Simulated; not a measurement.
## Bands by layer and vacuum level of monolayer CuTe

Wanted: the bands by layer, the work function or ionisation potential, and valence spectra of monolayer CuTe.

Method: DFT, PBEsol, plane-wave PAW, default files, scalar-relativistic, in the first sound run; inputs show where later runs differ.

This is a report of a sequence of runs, with most program output left out.

### 1. Starting point

The cell holds 4 atoms: 2 Te and 2 Cu. Cell: a = 3.155 Å, b = 4.092 Å, c = 18.877 Å, α = 90.0°, β = 90.0°, γ = 90.0°. It derives from CuTe. How the cell was made: sheets cut from a layered crystal; 1 sheet. Regions: L1, 1 atom (1 Te); L2, 1 atom (1 Cu); L3, 1 atom (1 Cu); rest, 1 atom (1 Te). Vacuum lies along c.

### 2. Relaxation

The cut or typed positions aren't at rest, and spectra shift with geometry, so the relaxation comes first. A dispersion term is on.

input.yaml

```yaml
crystal:
  lattice:
    - [3.155, 0.0, 0.0]
    - [0.0, 4.092, 0.0]
    - [0.0, 0.0, 18.8772744]
  atoms:
    - { symbol: Te, position: [0.5, 0.5, 0.602696881] }
    - { symbol: Cu, position: [0.5, 0.0, 0.517429359] }
    - { symbol: Cu, position: [0.0, 0.5, 0.482570641] }
    - { symbol: Te, position: [0.0, 0.0, 0.397303119] }
kpoints:
  mp_grid: { grid: [8, 6, 1] }
scf:
  occupations: { method: fermi_dirac, width: 0.02 }
  n_extra_bands: 8
hamiltonian:
  xc: pbesol
  pseudopotentials: { kind: paw }
  dispersion: d3bj
output:
  forces: true
  write_potential: true
  volumetric_format: []
relax:
  f_tol: 0.03
  max_steps: 45
  cell: { fix: [c, alpha, beta] }
```

Launch:

```
dft run input.yaml --threads 4 --pin off --max-ram 12288MiB --backend cpu --events-out ev --progress --plain --runs-dir out
```

Elapsed: 11 s, on 4 threads of Intel Xeon Gold 6455B (Sapphire Rapids), shared host; peak memory 0.77 GiB.

The steps of the relaxation:

| step | energy less that of the first step (eV) | largest force component (eV/Å) | pressure (GPa) | volume (Å³) |
| --- | --- | --- | --- | --- |
| 1 | 0.0000 | 0.4042 | -1.73 | 243.71 |
| 2 | -0.0971 | 0.3059 | 0.35 | 229.59 |
| 3 | -0.1263 | 0.0776 | 0.02 | 227.86 |
| 4 | -0.1291 | 0.0306 | 0.02 | 226.14 |
| 5 | -0.1292 | 0.0075 | 0.00 | 226.38 |
| 6* | -0.1269 | 0.0072 | 0.00 | 226.38 |

Relaxation steps marked * repeat the geometry before them on a plane-wave basis chosen anew for their cell, so energy and pressure can jump there.

The run keeps the 8 symmetry operations that it works with, so distortions that break them were not tested.

| cell as run | before | after | change |
| --- | --- | --- | --- |
| a (Å) | 3.155 | 3.088 | -2.1 % |
| b (Å) | 4.092 | 3.883 | -5.1 % |

The atoms that moved most (Å, along periodic axes as changes of fractional coordinates times the final cell, across vacuum about the mean position):

| atom | dx | dy | dz | length |
| --- | --- | --- | --- | --- |
| Cu2 | 0.000 | 0.000 | -0.045 | 0.045 |
| Cu3 | 0.000 | 0.000 | 0.045 | 0.045 |
| Te1 | 0.000 | 0.000 | 0.019 | 0.019 |
| Te4 | 0.000 | 0.000 | -0.019 | 0.019 |

The relaxed structure:

```cif
data_structure
_symmetry_space_group_name_H-M 'P 1'
_symmetry_Int_Tables_number 1
_cell_length_a 3.0883
_cell_length_b 3.8832
_cell_length_c 18.8773
_cell_angle_alpha 90.000
_cell_angle_beta 90.000
_cell_angle_gamma 90.000
_cell_volume 226.38
loop_
_atom_site_label
_atom_site_type_symbol
_atom_site_fract_x
_atom_site_fract_y
_atom_site_fract_z
_atom_site_occupancy
Te1 Te 0.50000 0.50000 0.60368 1
Cu2 Cu 0.50000 0.00000 0.51506 1
Cu3 Cu 0.00000 0.50000 0.48494 1
Te4 Te 0.00000 0.00000 0.39632 1
```

Numbers from this step:

* free energy: -26981.9781 eV
* energy at zero smearing: -26981.9770 eV
* smearing term TS: 0.002093 eV
* Fermi energy: 1.745 eV
* symmetry operations: 8
* pressure: 0.001508 GPa
* work function, upper face: 4.347 eV
* work function, lower face: 4.347 eV

The relaxation ends with a largest force component of 0.0072 eV/Å.

### 3. Bands by layer

The main run: bands along the zone's path, the projected DOS and the planar potential.

input.yaml

```yaml
crystal:
  lattice:
    - [3.0882538983, 0.0, 0.0]
    - [0.0, 3.8831530192, 0.0]
    - [0.0, 0.0, 18.8772744]
  atoms:
    - { symbol: Te, position: [0.5, 0.5, 0.6036831333] }
    - { symbol: Cu, position: [0.5, 0.0, 0.5150602453] }
    - { symbol: Cu, position: [0.0, 0.5, 0.4849397547] }
    - { symbol: Te, position: [0.0, 0.0, 0.3963168667] }
kpoints:
  mp_grid: { grid: [8, 8, 1] }
scf:
  occupations: { method: fermi_dirac, width: 0.02 }
  n_extra_bands: 8
hamiltonian:
  xc: pbesol
  pseudopotentials: { kind: paw }
output:
  forces: true
  write_potential: true
  volumetric_format: []
  efg: { contact_densities: true }
  dos:
    projected: true
    de: 0.05
    e_range: [-30, 12]
    method: { smearing: { sigma: 0.12, scheme: gaussian } }
  eigenstates:
    kpoints:
      - [0.5, 0.0, 0.0]
      - [0.46428571, 0.0, 0.0]
      - [0.42857143, 0.0, 0.0]
      - [0.39285714, 0.0, 0.0]
      - [0.35714286, 0.0, 0.0]
      - [0.32142857, 0.0, 0.0]
      # [... 40 more points ...]
      - [0.5, 0.1, 0.0]
      - [0.5, 0.05, 0.0]
    e_range: [-8.0, 6.0]
    unfold:
      supercell_matrix: [[1, 0, 0], [0, 1, 0], [0, 0, 1]]
      layers:
        axis: 3
        edges: [0.184422, 0.418473, 0.468216, 0.531784, 0.581527, 0.815578]
```

Elapsed: 5.7 s, on 4 threads; peak memory 0.79 GiB.

This step gave:

* free energy: -26980.7182 eV
* energy at zero smearing: -26980.7167 eV
* smearing term TS: 0.002819 eV
* Fermi energy: 1.979 eV
* zero of energy: Fermi level
* share of occupied states in no projected shell: 0.0137 of the occupied states in the window
* DOS at the Fermi level: 1.444 states/eV/cell
* work function, upper face: 4.115 eV
* work function, lower face: 4.115 eV

A(k,E), total over k along the path and E. Zero: Fermi level.

Values in eV⁻¹, 12 rows by 16 columns, each cell a mean:
```
0.0 0.2 1.3 1.1 1.8 2.4 1.1 1.8 0.9 0.1 1.5 2.7 1.7 2.0 0.6 0.0
0.8 1.5 1.0 1.1 1.8 2.0 2.4 1.7 2.7 2.0 1.0 1.1 2.1 2.3 1.9 0.8
1.4 0.4 0.1 0.8 1.6 0.3 0.3 0.6 0.5 0.8 0.0 0.0 0.1 0.1 0.1 1.3
2.1 1.5 0.9 1.8 0.4 0.1 0.0 0.0 0.0 0.8 0.0 0.0 0.0 0.0 0.1 2.0
0.5 1.3 1.3 0.9 0.7 0.7 0.1 0.0 0.0 0.4 0.9 0.1 0.1 0.1 1.7 0.2
1.6 0.8 2.5 1.4 0.8 0.7 0.9 0.2 0.1 0.2 2.3 2.5 2.3 4.0 2.3 2.1
3.7 3.5 1.8 3.5 4.1 4.4 4.1 4.5 4.2 3.9 2.9 3.6 4.0 2.6 3.3 3.7
3.1 4.2 4.9 4.8 4.4 4.7 4.5 4.7 5.2 5.4 5.7 5.4 4.9 4.8 4.7 3.0
3.0 2.3 2.9 1.7 1.7 1.9 2.1 2.8 3.1 2.5 2.2 2.8 3.1 3.4 2.7 3.1
0.5 2.5 1.1 1.0 1.1 1.2 1.5 0.4 0.1 0.3 1.9 1.6 0.2 0.2 0.2 0.2
2.0 0.3 0.7 1.0 0.6 0.8 1.2 2.0 1.9 1.6 0.3 0.5 1.8 1.8 2.0 2.1
0.1 0.0 0.0 0.1 0.4 0.2 0.1 0.1 0.1 0.0 0.0 0.0 0.0 0.0 0.1 0.1
```
Columns: k along the path (Å⁻¹) from 0 to 3.65 (not evenly spaced); rows upwards: E (eV) from -7.7 to 3.73.

A(k,E), top over k along the path and E. Zero: Fermi level.

Ten even steps from '0' (0.00 eV⁻¹) to '9' (1.14 eV⁻¹), each cell a mean:
```
000131014630111000004410015000
001112326785589800057655650000
032432032139753266720166765100
512002468862325893000000000676
131000151000010011000000000000
543000310000000005000000000004
443333210000000002300000000055
002203744300000000200000000310
011134000110000000220000001300
211243100021000000052000024233
110253110001100000025554674211
002200234322222233311224200000
111101100100010000011110001221
111111222241000000022211231111
000022111112111112344677554200
011330000001235755435665433210
332311111222232000000000000122
016300000001200000024200000000
052130000000020002530353322100
820002210012236552000002236688
000000012210000000000000000000
000000000000000000000000000000
```
Columns: k along the path (Å⁻¹) from 0 to 3.65 (not evenly spaced); rows upwards: E (eV) from -7.7 to 3.73.

A(k,E), middle over k along the path and E. Zero: Fermi level.

Values in eV⁻¹, 12 rows by 16 columns, each cell a mean:
```
0.0 0.1 0.4 0.3 0.2 0.4 0.1 0.1 0.1 0.0 0.4 0.9 0.7 0.7 0.2 0.0
0.2 0.5 0.2 0.2 0.3 0.3 0.5 0.4 0.5 0.5 0.3 0.3 0.6 0.7 0.6 0.2
0.4 0.1 0.0 0.1 0.2 0.0 0.1 0.2 0.1 0.1 0.0 0.0 0.0 0.0 0.0 0.4
0.5 0.4 0.2 0.3 0.1 0.0 0.0 0.0 0.0 0.1 0.0 0.0 0.0 0.0 0.0 0.5
0.2 0.4 0.5 0.2 0.2 0.2 0.0 0.0 0.0 0.1 0.3 0.0 0.0 0.1 0.6 0.1
0.8 0.3 0.9 0.7 0.6 0.3 0.5 0.1 0.1 0.1 1.2 1.3 1.3 2.0 1.1 1.0
2.8 2.4 1.4 2.5 2.7 3.2 3.1 3.3 3.1 2.7 1.9 2.5 2.7 2.0 2.5 2.8
2.3 3.1 3.4 3.2 2.9 3.0 3.4 3.7 4.1 4.1 3.9 3.5 3.0 3.0 3.1 2.1
2.1 1.4 1.6 1.1 1.1 1.1 1.1 1.3 1.4 1.2 1.1 1.1 1.5 1.9 1.7 2.1
0.2 0.9 0.6 0.6 0.7 0.7 0.5 0.1 0.1 0.1 0.6 0.6 0.1 0.1 0.1 0.1
0.3 0.1 0.3 0.4 0.3 0.3 0.5 0.6 0.5 0.4 0.1 0.2 0.5 0.4 0.3 0.3
0.0 0.0 0.0 0.0 0.2 0.1 0.0 0.0 0.0 0.0 0.0 0.0 0.0 0.0 0.0 0.0
```
Columns: k along the path (Å⁻¹) from 0 to 3.65 (not evenly spaced); rows upwards: E (eV) from -7.7 to 3.73.

Peaks of A(k,E) at the labelled points: for each region the eleven nearest the zero at most, each over 6 % of that point's highest, and the highest may be left out; weight and spread sum the levels within three half widths or 0.3 eV, so near peaks share levels. Peaks of the spectral function, the first 40 of 111 rows:

| point | weight on | E (eV) | A (1/eV) | weight near the peak | rms spread of levels (eV) |
| --- | --- | --- | --- | --- | --- |
| X | total | -6.38 | 12.62 | 2 | 0 |
| X | total | -4.7 | 12.83 | 2 | 0 |
| X | total | -3.98 | 12.85 | 2 | 0 |
| X | total | -3.42 | 12.55 | 2 | 0 |
| X | total | -2.84 | 13.82 | 4 | 0.088 |
| X | total | -2.66 | 13.43 | 4 | 0.088 |
| X | total | -1.4 | 12.76 | 2 | 0 |
| X | total | 0.68 | 12.3 | 2 | 0 |
| X | total | 1.8 | 12.38 | 2 | 0 |
| X | top | -6.38 | 3.41 | 0.541 | 0 |
| X | top | -4.7 | 1.691 | 0.265 | 0 |
| X | top | -3.42 | 0.527 | 0.084 | 0 |
| X | top | -2.84 | 0.257 | 0.123 | 0.077 |
| X | top | -2.66 | 0.587 | 0.123 | 0.077 |
| X | top | -1.4 | 1.946 | 0.306 | 0 |
| X | top | 0.68 | 3.462 | 0.564 | 0 |
| X | top | 1.8 | 2.892 | 0.467 | 0 |
| X | middle | -6.38 | 1.485 | 0.233 | 0 |
| X | middle | -4.7 | 7.483 | 1.165 | 0 |
| X | middle | -3.98 | 10.46 | 1.635 | 0 |
| X | middle | -3.42 | 8.681 | 1.381 | 0 |
| X | middle | -2.84 | 10.29 | 3.026 | 0.088 |
| X | middle | -2.66 | 10.3 | 3.026 | 0.088 |
| X | middle | -1.4 | 6.248 | 0.978 | 0 |
| X | middle | 0.68 | 2.942 | 0.477 | 0 |
| X | middle | 1.8 | 3.327 | 0.537 | 0 |
| Γ | total | -3.36 | 15.19 | 3 | 0.03 |
| Γ | total | -2.86 | 6.91 | 2 | 0.137 |
| Γ | total | -2.58 | 6.987 | 3 | 0.234 |
| Γ | total | -2.26 | 11.38 | 3 | 0.111 |
| Γ | total | -2.04 | 6.929 | 3 | 0.111 |
| Γ | total | -0.12 | 6.376 | 1 | 0 |
| Γ | total | 1.74 | 6.623 | 2 | 0.118 |
| Γ | total | 1.98 | 6.495 | 2 | 0.118 |
| Γ | total | 2.74 | 6.577 | 1 | 0 |
| Γ | total | 3.06 | 6.385 | 1 | 0 |
| Γ | total | 3.72 | 7.407 | 2 | 0.063 |
| Γ | top | -3.72 | 0.394 | 0.06 | 0.019 |
| Γ | top | -3.34 | 0.799 | 0.169 | 0.034 |
| Γ | top | -2.26 | 1.802 | 0.332 | 0.022 |

The DOS has structure finer than the step of the table below, so its rows give means over 1 eV, whole bins alone (the curve runs from -15.3 to 5.08 eV). Peaks (eV: height): total -3.8: 10.8, -3.2: 11.2, -2.6: 11.1, -1.6: 5.09; Cu 3d -3.8: 9.05, -3.2: 9.14, -2.6: 9.95; Te 5p -5.6: 1.90, -4.3: 2.32, -1.6: 2.43, -0.9: 2.46; Te 5s -12.6: 2.40, -11.8: 1.47, -11.0: 1.86; Cu 4s 2.0: 0.805, 2.4: 0.850, 2.8: 1.26, 3.4: 0.870.

* holds the states left over by the projection beside any projected weight of its own. DOS against E, zero at the Fermi level; means over each step; values in states/eV/cell:

| E (eV) | total | Cu 3d | Te 5p | Te 5s | Cu 4s | Cu 4p* |
| --- | --- | --- | --- | --- | --- | --- |
| -14 | 0.0561 | 2.4e-4 | 8.1e-4 | 0.0348 | 0.0202 | 7.2e-6 |
| -13 | 1.36 | 0.0235 | 0.0542 | 1.06 | 0.225 | 1.0e-3 |
| -12 | 1.32 | 0.0404 | 0.107 | 1.06 | 0.110 | 0.00241 |
| -11 | 1.19 | 0.0559 | 0.0624 | 1.01 | 0.0615 | 0.00530 |
| -10 | 0.0655 | 0.00368 | 0.00117 | 0.0595 | 6.1e-4 | 5.2e-4 |
| -9 | 0 | 0 | 0 | 0 | 0 | 0 |
| -8 | 0 | 0 | 0 | 0 | 0 | 0 |
| -7 | 0.302 | 0.0359 | 0.138 | 0.0465 | 0.0766 | 0.00451 |
| -6 | 2.41 | 0.427 | 1.28 | 0.147 | 0.520 | 0.0327 |
| -5 | 3.11 | 1.50 | 1.28 | 0.0940 | 0.193 | 0.0442 |
| -4 | 7.72 | 5.84 | 1.55 | 0.126 | 0.116 | 0.0908 |
| -3 | 9.34 | 8.09 | 1.02 | 0.0610 | 0.0595 | 0.102 |
| -2 | 4.38 | 2.63 | 1.51 | 0.0302 | 0.103 | 0.112 |
| -1 | 2.48 | 0.868 | 1.43 | 0.0531 | 0.0512 | 0.0773 |
| 0 | 0.792 | 0.148 | 0.594 | 0.0122 | 0.00688 | 0.0309 |
| 1 | 0.918 | 0.0709 | 0.761 | 0.0391 | 0.00862 | 0.0385 |
| 2 | 1.76 | 0.0552 | 0.594 | 0.0554 | 0.535 | 0.518 |
| 3 | 3.09 | 0.106 | 1.06 | 0.0607 | 0.887 | 0.981 |
| 4 | 1.77 | 0.0233 | 0.118 | 0.0114 | 0.332 | 1.29 |

This run's widths, added to any smearing of the DOS itself: Gaussian 0.45 eV, Lorentzian 0.1 eV plus 0.05 an eV of depth. The intensity by binding energy, zero at the Fermi level; values in % of the maximum within 13 eV:

| binding energy (eV) | 21.2 eV | 100 eV | 150 eV | 1486.7 eV | 5414.7 eV |
| --- | --- | --- | --- | --- | --- |
| -1 | 1.03 | 0.694 | 0.694 | 0.903 | 1.61 |
| 0 | 7.76 | 2.57 | 2.57 | 5.23 | 13.9 |
| 1 | 40.2 | 15.1 | 15.1 | 28.2 | 71.5 |
| 2 | 55.6 | 37.6 | 37.6 | 47.0 | 75.8 |
| 3 | 94.5 | 99.2 | 99.2 | 97.0 | 83.7 |
| 4 | 82.6 | 73.4 | 73.5 | 79.1 | 95.2 |
| 5 | 38.7 | 21.7 | 21.7 | 31.8 | 65.6 |
| 6 | 24.4 | 7.15 | 7.17 | 18.6 | 59.2 |
| 7 | 5.59 | 1.87 | 1.87 | 4.75 | 15.6 |
| 8 | 1.37 | 0.731 | 0.732 | 1.49 | 4.66 |
| 9 | 0.761 | 0.498 | 0.499 | 1.33 | 5.27 |
| 10 | 0.678 | 0.586 | 0.590 | 2.99 | 15.1 |
| 11 | 1.36 | 1.58 | 1.59 | 12.2 | 66.0 |
| 12 | - | 1.57 | 1.59 | 14.0 | 76.9 |
| 13 | - | 1.14 | 1.15 | 11.1 | 61.6 |
| 14 | - | 0.322 | 0.325 | 2.55 | 13.7 |
| 15 | - | 0.156 | 0.157 | 0.844 | 4.28 |

Maxima picked by a test of local sharpness, so broad peaks and shoulders can be missing; peaks within 0.45 eV of a curve's cut are left out. Valence peaks, by row:

| photon energy (eV) | binding energy (eV) | height (% of the maximum within 13 eV) | main shell | its share (%) |
| --- | --- | --- | --- | --- |
| 21.2 | 3.35 | 100 | Cu 3d | 75.48 |
| 100 | 3.15 | 100 | Cu 3d | 99.42 |
| 150 | 3.15 | 100 | Cu 3d | 99.4 |
| 1487 | 12.45 | 15.01 | Te 5s | 87.7 |
| 1487 | 3.25 | 100 | Cu 3d | 86.9 |
| 5415 | 12.5 | 83.05 | Te 5s | 92.86 |
| 5415 | 5.6 | 67.44 | Te 5p | 67.77 |
| 5415 | 3.5 | 100 | Te 5p | 51.19 |
| 5415 | 1.65 | 81.69 | Te 5p | 79.62 |

From the Fermi level. Table of planar mean, electrostatic potential by z:

| z (Å) | planar mean, electrostatic potential (eV) |
| --- | --- |
| 0.0 | 4.11 |
| 0.5 | 4.11 |
| 1.0 | 4.11 |
| 1.5 | 4.11 |
| 2.0 | 4.11 |
| 2.5 | 4.11 |
| 3.0 | 4.11 |
| 3.5 | 4.11 |
| 4.0 | 4.11 |
| 4.5 | 4.10 |
| 5.0 | 4.06 |
| 5.5 | 3.90 |
| 6.0 | 3.22 |
| 6.5 | 0.283 |
| 7.0 | -2.63 |
| 7.5 | 0.130 |
| 8.0 | -3.62 |
| 8.5 | -4.27 |
| 9.0 | -10.1 |
| 9.5 | -14.2 |
| 10.0 | -8.29 |
| 10.5 | -3.92 |
| 11.0 | -2.68 |
| 11.5 | -0.0148 |
| 12.0 | -2.83 |
| 12.5 | 1.44 |
| 13.0 | 3.49 |
| 13.5 | 3.97 |
| 14.0 | 4.08 |
| 14.5 | 4.11 |
| 15.0 | 4.11 |
| 15.5 | 4.11 |
| 16.0 | 4.11 |
| 16.5 | 4.11 |
| 17.0 | 4.11 |
| 17.5 | 4.11 |
| 18.0 | 4.11 |
| 18.5 | 4.11 |

Shapes are the site's partial DOS without matrix elements, which overweights lines from ligand s bands. Intensity, Cu L-alpha against emission energy less the core level's binding energy, zero at the Fermi level; read off at these points:

| emission energy less the core level's binding energy (eV) | intensity, Cu L-alpha (% of the unpolarised maximum) |
| --- | --- |
| -15.00 | 0.306 |
| -14.50 | 0.349 |
| -14.00 | 0.413 |
| -13.50 | 0.520 |
| -13.00 | 0.698 |
| -12.50 | 0.890 |
| -12.00 | 1.02 |
| -11.50 | 1.13 |
| -11.00 | 1.21 |
| -10.50 | 1.12 |
| -10.00 | 1.06 |
| -9.50 | 1.13 |
| -9.00 | 1.31 |
| -8.50 | 1.58 |
| -8.00 | 2.01 |
| -7.50 | 2.72 |
| -7.00 | 4.08 |
| -6.50 | 6.73 |
| -6.00 | 10.6 |
| -5.50 | 17.1 |
| -5.00 | 28.7 |
| -4.50 | 48.7 |
| -4.00 | 76.5 |
| -3.50 | 96.6 |
| -3.22 | 99.9 |
| -3.00 | 98.7 |
| -2.50 | 78.5 |
| -2.00 | 46.9 |
| -1.50 | 30.3 |
| -1.00 | 19.2 |
| -0.50 | 10.5 |
| 0.00 | 5.71 |
| 0.50 | 3.38 |
| 1.00 | 2.37 |

Sums over each group's atoms; left-over states aren't shared out by site. Site centres, by row:

| group | element | shell | occupied states | centre of occupied part (eV) | centre up to the window's top (eV) |
| --- | --- | --- | --- | --- | --- |
| layer 1 | Te | 5s | 1.891 | -10.85 | -10.25 |
| layer 1 | Te | 5p | 4.327 | -3.642 | -2.188 |
| layer 2 | Cu | 4s | 0.7685 | -6.983 | -1.468 |
| layer 2 | Cu | 3d | 9.796 | -3.314 | -3.223 |
| layer 3 | Cu | 4s | 0.7685 | -6.983 | -1.468 |
| layer 3 | Cu | 3d | 9.796 | -3.314 | -3.223 |
| other layers | Te | 5s | 1.891 | -10.85 | -10.25 |
| other layers | Te | 5p | 4.327 | -3.642 | -2.188 |

Window up to 5.1 eV. Shell moments, by row:

| element | shell | occupied states an atom | centre of occupied part (eV) | rms width of occupied part (eV) | centre up to the window's top (eV) | rms width up to the window's top (eV) |
| --- | --- | --- | --- | --- | --- | --- |
| Te | 5s | 1.891 | -10.85 | 2.878 | -10.25 | 3.929 |
| Te | 5p | 4.327 | -3.642 | 2.254 | -2.188 | 3.206 |
| Cu | 4s | 0.7685 | -6.983 | 3.644 | -1.468 | 5.573 |
| Cu | 4p* | 0.2406 | -3.161 | 1.914 | 3.303 | 2.313 |
| Cu | 3d | 9.796 | -3.314 | 1.21 | -3.223 | 1.393 |

Shapes are the site's partial DOS without matrix elements, which overweights lines from ligand s bands. Emission peaks, by row:

| line | energy (eV) | height (%) |
| --- | --- | --- |
| Cu L-alpha | -3.2 | 100 |

Recipe: projected DOS times atomic cross section and asymmetry factor (unpolarised light, 54.7° from the beam), occupied states only, Fermi edge at 77 K, a Lorentzian width of 0.1 eV growing by 0.05 eV per eV of binding energy, and a resolution of 0.45 eV. Each atom is damped by exp[−depth/(λ cos θ)], θ = 45° from the normal, λ from the universal curve. Curves are cut 10 eV under the photon energy, above any shell that the free atom's threshold puts out of reach, or at the lower edge of the window: 11.2 eV at 21.2 eV, 15.3 eV at 100 eV, 15.3 eV at 150 eV, 15.3 eV at 1486.7 eV and 15.3 eV at 5414.7 eV. A star in tables and legends marks shells that hold the states left over by the projection (1.4 % of the filled ones), a stand-in for orbitals that the files don't project on. Matrix elements of the solid and inelastic losses aren't modelled, nor non-dipole terms, which matter above 3 keV.

Share of each shell in the spectrum's area (%), by photon energy:

| shell | 21.2 eV | 100 eV | 150 eV | 1486.7 eV | 5414.7 eV |
| --- | --- | --- | --- | --- | --- |
| Te 5s | 0.2 | 1.2 | 1.2 | 12.9 | 37.1 |
| Te 5p | 43.7 | 1.3 | 1.4 | 22.1 | 44.6 |
| Cu 4s | 0.1 | 0.2 | 0.2 | 1.8 | 3.9 |
| Cu 3d | 55.9 | 97.2 | 97.1 | 63.1 | 14.4 |

Regions along c: top from 11.0 to 15.4 Å, middle from 8.8 to 10.0 Å.

States with weight above 0.08 nearest the zero at X of the zone, within the window kept, -6.8 to 3.8 eV (levels that the program groups as degenerate share a row):

| E (eV) | weight, total | weight, top | weight, middle |
| --- | --- | --- | --- |
| -6.38 | 2.00 | 0.54 | 0.23 |
| -4.70 | 2.00 | 0.27 | 1.17 |
| -3.98 | 2.00 | 0.02 | 1.64 |
| -3.41 | 2.00 | 0.08 | 1.38 |
| -2.84 | 2.00 | 0.03 | 1.49 |
| -2.67 | 2.00 | 0.09 | 1.54 |
| -1.40 | 2.00 | 0.31 | 0.98 |
| 0.67 | 2.00 | 0.56 | 0.48 |
| 1.79 | 2.00 | 0.47 | 0.54 |

States with weight above 0.08 nearest the zero at Γ of the zone, within the window kept, -6.8 to 3.8 eV (levels that the program groups as degenerate share a row):

| E (eV) | weight, total | weight, top | weight, middle |
| --- | --- | --- | --- |
| -2.86 | 1.00 | 0.00 | 0.80 |
| -2.58 | 1.00 | 0.00 | 0.92 |
| -2.29 | 1.00 | 0.17 | 0.35 |
| -2.24 | 1.00 | 0.16 | 0.42 |
| -2.03 | 1.00 | 0.00 | 0.94 |
| -0.12 | 1.00 | 0.30 | 0.26 |
| 1.73 | 1.00 | 0.29 | 0.17 |
| 1.97 | 1.00 | 0.29 | 0.09 |
| 2.74 | 1.00 | 0.21 | 0.24 |
| 3.07 | 1.00 | 0.36 | 0.07 |

States with weight above 0.08 nearest the zero at Y of the zone, within the window kept, -6.8 to 3.8 eV (levels that the program groups as degenerate share a row):

| E (eV) | weight, total | weight, top | weight, middle |
| --- | --- | --- | --- |
| -6.45 | 2.00 | 0.40 | 0.50 |
| -4.51 | 2.00 | 0.45 | 0.63 |
| -3.91 | 2.00 | 0.09 | 1.42 |
| -3.54 | 2.00 | 0.01 | 1.68 |
| -3.10 | 2.00 | 0.05 | 1.67 |
| -2.68 | 2.00 | 0.00 | 1.68 |
| -2.32 | 2.00 | 0.17 | 1.27 |
| 2.02 | 2.00 | 0.55 | 0.47 |
| 3.11 | 2.00 | 0.69 | 0.12 |

States with weight above 0.08 nearest the zero at S of the zone, within the window kept, -6.8 to 3.8 eV (levels that the program groups as degenerate share a row):

| E (eV) | weight, total | weight, top | weight, middle |
| --- | --- | --- | --- |
| -6.17 | 2.00 | 0.41 | 0.51 |
| -4.23 | 2.00 | 0.35 | 0.89 |
| -3.91 | 2.00 | 0.23 | 1.10 |
| -3.64 | 2.00 | 0.25 | 1.03 |
| -3.21 | 2.00 | 0.02 | 1.57 |
| -2.50 | 2.00 | 0.06 | 1.74 |
| -2.12 | 2.00 | 0.28 | 0.77 |
| -1.82 | 2.00 | 0.24 | 1.22 |
| 2.60 | 2.00 | 0.47 | 0.46 |
| 2.95 | 2.00 | 0.36 | 0.87 |

The largest force component on a free atom is 0.148 eV/Å. The relaxation held a dispersion term that this run leaves out, so the two needn't agree; the term doesn't enter the levels. The work function differs by 0.23 eV from that of the relaxation's coarser mesh, a measure of the mesh error. At the Fermi level the DOS is 1.44 states/eV a cell, and on the broadened curves Te 5p holds 74 % of the total there.

(Continued in part 2 of 2.)

[Logs are printed without paths, hosts, clocks, repeated set-up lines and the standing remarks that a program may print on its own settings, such as how far it seeks lower states.]

[Hosts, paths, dates, database ids (printed as entryN), source tags and the programs' standing remarks are cut or masked in the printed files.]

[Maps of the electrostatic potential energy from the program leave out the sawtooth potential of an applied field or a dipole correction, so their vacuum need not be flat; work functions include it.]
